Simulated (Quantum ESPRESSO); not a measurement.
# Angle-resolved view of the (110) face of CsCl-type AlRu (12-atom slab)

Aim: the bands that angle-resolved photoemission would see on the (110) face of CsCl-type AlRu (12-atom slab), and the vacuum level.

Main program and level: Quantum ESPRESSO 7.5; DFT, PBEsol, plane waves, ultrasoft GBRV pseudopotentials, scalar-relativistic.

This is a report of a sequence of runs, with most program output left out.

### Step 1. Set-up

The cell holds 12 atoms: 6 Al and 6 Ru. Cell: a = 2.992 Å, b = 4.231 Å, c = 26.577 Å, α = 90.0°, β = 90.0°, γ = 90.0°. It derives from AlRu. How the cell was made: stoichiometric; both faces alike; atoms in the cell: 12. Regions: L1, 2 atoms (1 Ru and 1 Al); L2, 2 atoms (1 Ru and 1 Al); L3, 2 atoms (1 Al and 1 Ru); mid, 2 atoms (1 Al and 1 Ru); rest, 4 atoms (2 Al and 2 Ru). Vacuum lies along c.

### Step 2. Relaxing the atoms

Levels and vacuum steps follow bond lengths, so the atoms are relaxed first. 4 atoms are held to stand for the bulk.

relax.in reads:

```
&control
  calculation = 'relax'
  prefix = 'pes'
  outdir = './tmp'
  pseudo_dir = './pp'
  tprnfor = .true.
  nstep = 45
  forc_conv_thr = 0.00117
/
&system
  ibrav = 0
  nat = 12
  ntyp = 2
  ecutwfc = 40.0
  ecutrho = 200.0
  occupations = 'smearing'
  nbnd = 68
  smearing = 'fd'
  degauss = 0.00367
/
&electrons
  conv_thr = 7.2e-08
  mixing_beta = 0.3
  electron_maxstep = 120
  mixing_mode = 'local-TF'
/
&ions
/
ATOMIC_SPECIES
Al 26.9815 al_pbesol_v1.uspp.F.UPF
Ru 101.0700 ru_pbesol_v1.2.uspp.F.UPF
CELL_PARAMETERS angstrom
 2.991600000 0.000000000 0.000000000
 0.000000000 4.230761293 0.000000000
 0.000000000 0.000000000 26.576903233
ATOMIC_POSITIONS crystal
Al 1.000000000 0.000000000 0.698986751
Ru 0.500000000 0.500000000 0.698986751
Al 1.000000000 0.500000000 0.619392050
Ru 0.500000000 0.000000000 0.619392050
Al 1.000000000 0.000000000 0.539797350 0 0 0
Ru 0.500000000 0.500000000 0.539797350 0 0 0
Al 1.000000000 0.500000000 0.460202650 0 0 0
Ru 0.500000000 0.000000000 0.460202650 0 0 0
Al 1.000000000 0.000000000 0.380607950
Ru 0.500000000 0.500000000 0.380607950
Al 1.000000000 0.500000000 0.301013249
Ru 0.500000000 0.000000000 0.301013249
K_POINTS automatic
10 8 1 0 0 0
```

Launch:

```sh
OMP_NUM_THREADS=1 mpirun -n 4 pw.x -nk 4 -in relax.in > relax.out
```

The job ended after 30 min (4 MPI ranks of Arm Neoverse V1, shared host; 2 h of CPU time).

Step by step:

```csv
step,energy less that of the first step (eV),largest force (eV/Å)
1,0.0000,0.3375
2,-0.0049,0.2789
3,-0.0095,0.2198
4,-0.0150,0.1367
5,-0.0205,0.1269
6,-0.0238,0.1644
7,-0.0257,0.1443
8,-0.0279,0.0882
9,-0.0293,0.1139
10,-0.0294,0.1100
```

The atoms that moved most (Å):

```csv
atom,dx,dy,dz,length
Ru12,0.000,0.000,0.073,0.073
Ru2,0.000,0.000,-0.073,0.073
Al11,0.000,0.000,0.050,0.050
Al1,0.000,0.000,-0.050,0.050
Ru4,0.000,0.000,-0.036,0.036
Ru10,0.000,0.000,0.036,0.036
Al9,0.000,0.000,0.028,0.028
Al3,0.000,0.000,-0.028,0.028
```

Final coordinates:

```cif
data_structure
_symmetry_space_group_name_H-M 'P 1'
_symmetry_Int_Tables_number 1
_cell_length_a 2.9916
_cell_length_b 4.2308
_cell_length_c 26.5769
_cell_angle_alpha 90.000
_cell_angle_beta 90.000
_cell_angle_gamma 90.000
_cell_volume 336.38
loop_
_atom_site_label
_atom_site_type_symbol
_atom_site_fract_x
_atom_site_fract_y
_atom_site_fract_z
_atom_site_occupancy
Al1 Al 0.00000 0.00000 0.69711 1
Ru2 Ru 0.50000 0.50000 0.69626 1
Al3 Al 0.00000 0.50000 0.61835 1
Ru4 Ru 0.50000 0.00000 0.61805 1
Al5 Al 0.00000 0.00000 0.53980 1
Ru6 Ru 0.50000 0.50000 0.53980 1
Al7 Al 0.00000 0.50000 0.46020 1
Ru8 Ru 0.50000 0.00000 0.46020 1
Al9 Al 0.00000 0.00000 0.38165 1
Ru10 Ru 0.50000 0.50000 0.38195 1
Al11 Al 0.00000 0.50000 0.30289 1
Ru12 Ru 0.50000 0.00000 0.30374 1
```

This step gave:

```
free energy  : -16404.6504 eV
Fermi energy : 5.275 eV
```

The relaxation ends 2.4 meV an atom lower, with a reported largest force of 0.11 eV/Å.

### Step 3. Self-consistent run

The self-consistent run comes first.

scf.in reads:

```
&control
  calculation = 'scf'
  prefix = 'pes'
  outdir = './tmp'
  pseudo_dir = './pp'
  tprnfor = .true.
/
&system
  ibrav = 0
  nat = 12
  ntyp = 2
  ecutwfc = 40.0
  ecutrho = 200.0
  occupations = 'smearing'
  nbnd = 68
  smearing = 'fd'
  degauss = 0.00367
/
&electrons
  conv_thr = 7.2e-08
  mixing_beta = 0.3
  electron_maxstep = 120
  mixing_mode = 'local-TF'
/
ATOMIC_SPECIES
Al 26.9815 al_pbesol_v1.uspp.F.UPF
Ru 101.0700 ru_pbesol_v1.2.uspp.F.UPF
CELL_PARAMETERS angstrom
 2.991600160 0.000000000 0.000000000
 0.000000000 4.230762830 0.000000000
 0.000000000 0.000000000 26.576906120
ATOMIC_POSITIONS crystal
Al 1.000000000 0.000000000 0.697113980
Ru 0.500000000 0.500000000 0.696257730
Al 1.000000000 0.500000000 0.618346020
Ru 0.500000000 0.000000000 0.618051630
Al 1.000000000 0.000000000 0.539797350
Ru 0.500000000 0.500000000 0.539797350
Al 1.000000000 0.500000000 0.460202650
Ru 0.500000000 0.000000000 0.460202650
Al 1.000000000 0.000000000 0.381653980
Ru 0.500000000 0.500000000 0.381948370
Al 1.000000000 0.500000000 0.302886020
Ru 0.500000000 0.000000000 0.303742270
K_POINTS automatic
12 10 1 0 0 0
```

Launch:

```sh
OMP_NUM_THREADS=1 mpirun -n 4 pw.x -nk 4 -in scf.in > scf.out
```

Wall time 5.3 min (4 MPI ranks); 21 min of CPU time.

This step gave:

| Quantity | Value |
| --- | --- |
| free energy | -16404.6585 eV |
| Fermi energy | 5.269 eV |

### Step 4. Planar potential and vacuum level

pp.x writes the bare plus Hartree potential and average.x takes its planar mean, whose flat part in the vacuum is the vacuum level.

pp.in reads:

```
&inputpp
  prefix = 'pes'
  outdir = './tmp'
  filplot = 'v.dat'
  plot_num = 11
/
```

average.in reads:

```
1
v.dat
1.0
400
3
3.779
```

Launch:

```sh
OMP_NUM_THREADS=1 pp.x -in pp.in > pp.out
OMP_NUM_THREADS=1 average.x < average.in > average.out
```

Elapsed: 2.1 s, on 1 MPI rank.

Numbers from this step:

| Quantity | Value |
| --- | --- |
| work function, upper face | 4.796 eV |
| work function, lower face | 4.796 eV |

The planar mean, electrostatic potential oscillates, so the rows of the table below give means over windows of 2.09 Å about each position, cut where the curve ends. Its maxima inside the range that stand out by 2 % of the span (Å: eV): 9.1: -1.53, 11.2: -1.56, 13.3: -1.31, 15.4: -1.56, 17.5: -1.53. Its minima: 8.0: -31.1, 10.2: -31.2, 12.2: -31.2, 14.4: -31.2, 16.4: -31.2, 18.5: -31.1.

From the Fermi level. The planar mean, electrostatic potential by z; means over each step:

z (Å), planar mean, electrostatic potential (eV) and a bar from the least value:
```
     1.04        4.8 ##############################
     3.13        4.8 ##############################
     5.22        4.7 ##############################
     7.31       -9.5 #######
     9.40      -13.8 
    11.49      -13.8 
    13.58      -13.4 #
    15.67      -13.8 
    17.77      -13.8 
    19.85       -0.4 ######################
    21.95        4.8 ##############################
    24.03        4.8 ##############################
    26.12        4.8 ##############################
```

### Step 5. Projected DOS and spectra

projwfc.x splits the states by atom and shell, which the spectra need, since each shell has its own cross section.

projwfc.in reads:

```
&projwfc
  prefix = 'pes'
  outdir = './tmp'
  filpdos = 'pes'
  ngauss = 0
  degauss = 0.01102
  DeltaE = 0.05
  Emin = -24.73
  Emax = 17.27
/
```

Launch:

```sh
OMP_NUM_THREADS=1 mpirun -n 4 projwfc.x -in projwfc.in > projwfc.out
```

It took 4.7 s on 4 MPI ranks.

Numbers from this step:

```yaml
zero_of_energy: Fermi level
share_of_occupied_states_in_no_projected_shell: 0.0078 of the occupied states in the window
dos_at_the_fermi_level: 11.19 states/eV/cell
```

The DOS has structure finer than the step of the table below, so its rows give means over 0.5 eV, whole bins alone (the curve runs from -11.4 to 3.03 eV). Peaks (eV: height): total -5.77: 6.93, -3.47: 13.8, -0.77: 19.8, 2.43: 7.2; Ru 4d -3.37: 9.37, -0.77: 16.7, 2.43: 4.61; Al 3p -3.77: 2.99, -1.67: 1.68, 2.53: 1.27; Ru 5p -5.67: 1.61, -1.67: 1.19, -0.77: 1.34, 0.13: 1.15; Al 3s -5.97: 1.91.

Table of DOS by E, zero at the Fermi level; means over each step; values in states/eV/cell:

```csv
E (eV),total,Ru 4d,Al 3p,Ru 5p,Al 3s,Ru 5s
-10.5,0,0,0,0,0,0
-10.0,0.00343,0,1.5e-4,1.9e-4,0.00136,0.00171
-9.5,0.290,2.2e-4,0.0226,0.0277,0.105,0.133
-9.0,0.670,0.00249,0.0942,0.118,0.202,0.250
-8.5,1.03,0.00958,0.186,0.239,0.268,0.319
-8.0,1.22,0.0256,0.250,0.336,0.286,0.315
-7.5,1.79,0.0668,0.389,0.538,0.392,0.394
-7.0,1.98,0.140,0.426,0.636,0.424,0.347
-6.5,3.09,0.409,0.591,0.985,0.692,0.404
-6.0,6.06,1.95,0.688,1.46,1.63,0.311
-5.5,5.72,2.13,0.758,1.22,1.43,0.169
-5.0,2.93,1.29,0.702,0.343,0.437,0.148
-4.5,3.11,1.26,0.968,0.411,0.164,0.290
-4.0,7.43,3.76,2.18,0.714,0.188,0.555
-3.5,12.3,7.85,2.61,0.990,0.171,0.547
-3.0,10.0,7.31,1.62,0.731,0.0624,0.173
-2.5,8.84,6.55,1.26,0.703,0.103,0.148
-2.0,11.9,9.14,1.30,0.982,0.143,0.249
-1.5,15.2,12.2,1.51,1.04,0.108,0.230
-1.0,17.3,14.4,1.26,1.07,0.0717,0.316
-0.5,15.5,13.1,0.823,1.17,0.0462,0.220
0.0,10.8,8.87,0.646,1.02,0.0292,0.127
0.5,5.04,3.18,0.618,0.990,0.0346,0.166
1.0,3.52,2.01,0.464,0.820,0.0333,0.156
1.5,3.25,1.87,0.462,0.728,0.0313,0.136
2.0,3.59,2.21,0.554,0.647,0.0484,0.110
2.5,6.41,3.93,1.17,0.874,0.127,0.275
```

Sums over each group's atoms; a table of it gives point samples, which can step over narrow peaks. The DOS of the group by E, zero at the Fermi level; 7 of 25 lines; values in states/eV:

```csv
E (eV),other layers: Ru 4d,layer 1: Ru 4d,layer 2: Ru 4d,layer 3: Ru 4d,middle: Ru 4d,other layers: Al 3p,other layers: Ru 5p
-10.0,0,0,0,0,0,6.1e-6,7.6e-6
-9.5,7.6e-5,4.0e-5,3.6e-5,2.0e-5,2.0e-5,0.00754,0.00934
-9.0,8.2e-4,3.7e-4,4.5e-4,3.2e-4,3.2e-4,0.0231,0.0294
-8.5,0.00263,0.00128,0.00135,0.00187,0.00187,0.0484,0.0624
-8.0,0.00645,0.00331,0.00315,0.00513,0.00513,0.0700,0.0940
-7.5,0.0194,0.00840,0.0110,0.0140,0.0140,0.125,0.171
-7.0,0.0374,0.0158,0.0216,0.0270,0.0270,0.132,0.199
-6.5,0.103,0.0412,0.0620,0.0796,0.0796,0.184,0.306
-6.0,0.578,0.160,0.418,0.456,0.456,0.223,0.463
-5.5,0.766,0.302,0.464,0.289,0.289,0.264,0.469
-5.0,0.427,0.162,0.265,0.212,0.212,0.224,0.115
-4.5,0.327,0.100,0.227,0.250,0.250,0.245,0.137
-4.0,1.17,0.343,0.828,0.698,0.698,0.656,0.209
-3.5,2.37,0.819,1.55,1.79,1.79,0.870,0.300
-3.0,2.35,1.06,1.29,1.33,1.33,0.561,0.210
-2.5,2.39,1.34,1.05,0.744,0.744,0.460,0.229
-2.0,3.25,1.98,1.27,1.28,1.28,0.461,0.332
-1.5,4.07,2.13,1.95,2.04,2.04,0.559,0.381
-1.0,4.65,2.55,2.09,2.55,2.55,0.448,0.370
-0.5,4.42,2.27,2.15,1.95,1.95,0.292,0.368
0.0,3.36,1.87,1.49,1.22,1.22,0.269,0.343
0.5,1.08,0.684,0.399,0.330,0.330,0.296,0.420
1.0,0.706,0.410,0.296,0.281,0.281,0.205,0.337
1.5,0.732,0.455,0.277,0.234,0.234,0.197,0.300
2.0,0.629,0.258,0.371,0.427,0.427,0.202,0.239
2.5,1.17,0.455,0.718,0.955,0.955,0.385,0.316
```

This run's widths, added to any smearing of the DOS itself: Gaussian 0.15 eV, Lorentzian 0.05 eV plus 0.05 an eV of depth. Table of intensity by binding energy, zero at the Fermi level; values in % of the maximum within 13 eV:

```csv
binding energy (eV),21.2 eV,150 eV,1486.7 eV,2150 eV,5950 eV
-1,0.934,1.03,0.943,0.948,0.990
0,31.4,31.5,31.1,31.0,30.7
1,90.3,91.7,90.4,90.4,90.4
2,58.7,64.3,58.5,58.6,59.8
3,45.9,52.3,46.5,46.6,47.5
4,24.3,35.8,25.8,26.3,31.9
5,10.1,19.0,11.3,11.9,16.1
6,12.2,27.6,15.0,16.4,26.3
7,2.36,9.79,3.71,4.45,10.6
8,0.965,5.93,1.96,2.51,7.28
9,0.479,3.38,1.15,1.51,4.74
10,0.208,0.781,0.337,0.405,1.01
11,0.135,0.339,0.176,0.197,0.382
```

Maxima picked by a test of local sharpness, so broad peaks and shoulders can be missing; peaks within 0.45 eV of a curve's cut are left out. Valence peaks, by row:

```csv
photon energy (eV),binding energy (eV),height (% of the maximum within 13 eV),main shell,its share (%)
21.2,5.699,14.37,Ru 4d,88.99
21.2,3.349,49.3,Ru 4d,98.63
21.2,2.899,46.39,Ru 4d,98.94
21.2,0.799,100,Ru 4d,99.34
150,5.749,30.9,Al 3s,46.04
150,3.399,59.63,Ru 4d,72.75
150,0.799,100,Ru 4d,90.92
1487,5.749,17.2,Ru 4d,74.21
1487,3.399,50.69,Ru 4d,96.17
1487,2.899,46.81,Ru 4d,97.65
1487,0.799,100,Ru 4d,98.5
2150,5.749,18.57,Ru 4d,68.41
2150,3.399,51.12,Ru 4d,94.92
2150,2.899,46.88,Ru 4d,96.95
2150,0.799,100,Ru 4d,97.91
5950,5.799,28.47,Ru 4d,41.86
5950,3.399,54.92,Ru 4d,83.82
5950,0.799,100,Ru 4d,92.72
```

Shapes are the site's partial DOS without matrix elements, which overweights lines from ligand s bands. Intensity against emission energy less the core level's binding energy, zero at the Fermi level; read off at these points; values in % of the unpolarised maximum:

```csv
emission energy less the core level's binding energy (eV),Al K-beta,"Al K-beta, E along x","Al K-beta, E along y","Al K-beta, E along z","Al L2,3",Ru L-beta2
-11.00,1.23,1.27,1.24,1.17,0.789,2.71
-10.50,1.59,1.65,1.61,1.52,1.20,3.09
-10.00,2.27,2.33,2.29,2.18,2.41,3.57
-9.50,3.75,3.85,3.80,3.61,7.33,4.18
-9.00,6.44,6.60,6.56,6.16,12.9,4.99
-8.50,9.87,10.3,10.1,9.19,17.0,6.06
-8.00,13.6,14.0,14.1,12.8,20.0,7.55
-7.50,18.0,18.7,18.4,17.0,25.8,9.64
-7.00,22.1,22.9,22.6,20.7,30.8,12.6
-6.50,27.3,28.5,27.5,26.0,48.0,16.7
-6.00,32.3,33.4,32.5,31.0,92.3,21.6
-5.50,36.3,40.0,35.0,33.9,84.5,26.5
-5.00,40.3,44.0,41.3,35.5,34.7,32.0
-4.50,54.4,59.1,59.0,45.2,15.6,40.0
-4.00,85.9,92.4,91.5,73.7,14.3,51.1
-3.67,99.7,109,103,87.3,14.0,59.2
-3.57,99.7,110,102,87.5,13.1,61.5
-3.50,98.5,109,100,86.5,12.5,63.1
-3.00,78.8,87.3,74.8,74.3,5.79,73.2
-2.50,65.6,62.7,56.0,78.0,7.65,82.1
-2.00,63.7,59.2,58.3,73.7,9.93,91.3
-1.50,65.6,57.5,68.8,70.4,7.68,98.6
-1.00,56.6,46.8,57.4,65.7,5.29,98.8
-0.50,40.2,37.5,37.1,45.8,3.65,87.1
0.00,19.9,19.7,17.7,20.9,1.24,65.2
0.50,6.51,6.27,6.07,6.92,0.303,43.5
1.00,3.65,3.52,3.49,3.87,0.247,28.7
```

Window up to 3.0 eV. Shell moments, by row:

```csv
element,shell,occupied states an atom,centre of occupied part (eV),rms width of occupied part (eV),centre up to the window's top (eV),rms width up to the window's top (eV)
Al,3s,0.5777,-5.868,1.703,-5.375,2.551
Al,3p,1.495,-3.508,1.971,-2.442,2.8
Ru,5s,0.4648,-5.002,2.61,-3.943,3.44
Ru,5p,1.181,-3.911,2.455,-2.432,3.235
Ru,4d,7.187,-2.068,1.507,-1.443,1.951
```

Recipe: projected DOS times atomic cross section and asymmetry factor (linear light, 10° from the polarisation), occupied states only, Fermi edge at 20 K, a Lorentzian width of 0.05 eV growing by 0.05 eV per eV of binding energy, and a resolution of 0.15 eV. Each atom is damped by exp[−depth/(λ cos θ)], θ = 30° from the normal, λ from the universal curve. Curves are cut 10 eV under the photon energy, above any shell that the free atom's threshold puts out of reach, or at the lower edge of the window: 11.2 eV at 21.2 eV, 11.4 eV at 150 eV, 11.4 eV at 1486.7 eV, 11.4 eV at 2150 eV and 11.4 eV at 5950 eV. Matrix elements of the solid and inelastic losses aren't modelled, nor non-dipole terms, which matter above 3 keV.

Share of each shell in the spectrum's area (%), by photon energy:

```csv
shell,21.2 eV,150 eV,1486.7 eV,2150 eV,5950 eV
Al 3s,0.9,9.9,2.7,3.4,7.7
Al 3p,0.3,14.3,0.5,0.4,0.3
Ru 5s,0.1,2.5,1.5,2.4,10.4
Ru 5p,1.0,0.8,1.1,1.6,4.0
Ru 4d,97.8,72.4,94.1,92.1,77.6
```

Cross sections used, in Mb an electron:

```csv
shell,21.2 eV,150 eV,1486.7 eV,2150 eV,5950 eV
Al 3s,0.15,0.028,3.5e-4,1.4e-4,1.0e-5
Al 3p,0.070,0.018,4.0e-5,1.2e-5,3.1e-7
Ru 5s,0.017,0.0090,2.4e-4,1.2e-4,1.7e-5
Ru 5p,0.087,0.0020,8.0e-5,3.7e-5,3.2e-6
Ru 4d,3.8,0.047,0.0013,4.3e-4,1.3e-5
```

At the Fermi level the DOS is 11.19 states/eV a cell, and on the broadened curves Ru 4d holds 83 % of the total there.

(Continued in part 2 of 2.)

[Logs are printed without paths, hosts, clocks, repeated set-up lines and the standing remarks that a program may print on its own settings, such as how far it seeks lower states.]

[Hosts, paths, dates, database ids (printed as entryN), source tags and the programs' standing remarks are cut or masked in the printed files.]

[Maps of the electrostatic potential energy from the unnamed code leave out the sawtooth potential of an applied field or a dipole correction, so their vacuum need not be flat; work functions include it.]
